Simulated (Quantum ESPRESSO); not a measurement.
# CaCo2P2: energy over the lowest against total spin moment, fitted and tested on a withheld row

System: CaCo2P2, 1 Ca, 2 Co and 2 P in the cell, space group I4/mmm. Cell as run: a = 5.482, b = 5.482, c = 5.482 Å, angles 138.9, 138.9, 59.5°, 5 atoms. From the study “E(M) of CaCo2P2”.

Method: LDA; plane waves with GBRV 1.5 LDA potentials (Quantum ESPRESSO 7.5). Settings shared by all rows: cutoff 544.23 eV, 10×10×10 k-mesh, fermi-dirac occupations, smearing width 0.1 eV. All runs start parallel; opposed orders may lie lower.

Computed values, one withheld:

```csv
total spin moment (μB a cell),energy over the lowest (meV a cell)
0,?
0.348,6.2
0.695,1.3
0.8863,0.0
1.043,1.2
1.391,17.8
1.739,63.5
2.086,145.2
```

Q: Choose a law, fit it, and give the withheld energy over the lowest (total spin moment = 0 μB a cell).

**Law.** Time reversal makes the energy at fixed moment even in the moment, so it is expanded as a Landau series in M². In symbols, E = c0 + c2 M² + c4 M⁴ + c6 M⁶, with energy over the lowest in meV a cell.

**Fit.** Least squares on 7 rows gives c0 = 9.0553, c2 = -24.257, c4 = 16.673 and c6 = -0.89771.

```csv
total spin moment (μB a cell),computed,fit,computed − fit
0.348,6.2,6.36,-0.16
0.695,1.3,1.13,0.17
0.8863,0.0,-0.15,0.15
1.043,1.2,1.24,-0.04
1.391,17.8,18.04,-0.24
1.739,63.5,63.35,0.15
2.086,145.2,145.24,-0.04
```

The fit has a minimum at M = 0.881 μB a cell. Its quadratic term is negative, which makes M = 0 a maximum of the fitted curve.

**Prediction.** At total spin moment = 0 μB a cell the law predicts 9.06 meV a cell. The computed value is 8.6 meV a cell, 0.46 below the prediction. The row lies beyond the fitted rows, so this is an extrapolation. The miss is 3 times the rms residual of the fit, 0.15.

Wall times in the study that this comes from, which may hold more runs than are used here (Quantum ESPRESSO's pw.x, SCF, LDA, spin-polarised, CaCo2P2, 5 atoms, k-mesh 10×10×10, cutoff 544.2 eV): 8 runs, 2.3 to 3.1 min each, on 4 MPI ranks of AMD EPYC 7R13 (Zen 3), shared host.

[Logs and program files are shortened in this print: banners, set-up blocks, solver, clock and traceback lines can be left out without a mark of their own.]

[Logs are printed without paths, hosts, clocks, repeated set-up lines and the standing remarks that a program may print on its own settings, such as how far it seeks lower states.]

[Hosts, paths, dates, database ids (printed as entryN), source tags and the programs' standing remarks are cut or masked in the printed files.]

[Where a cell is said to come from a database of computed structures, the database is the Materials Project.]
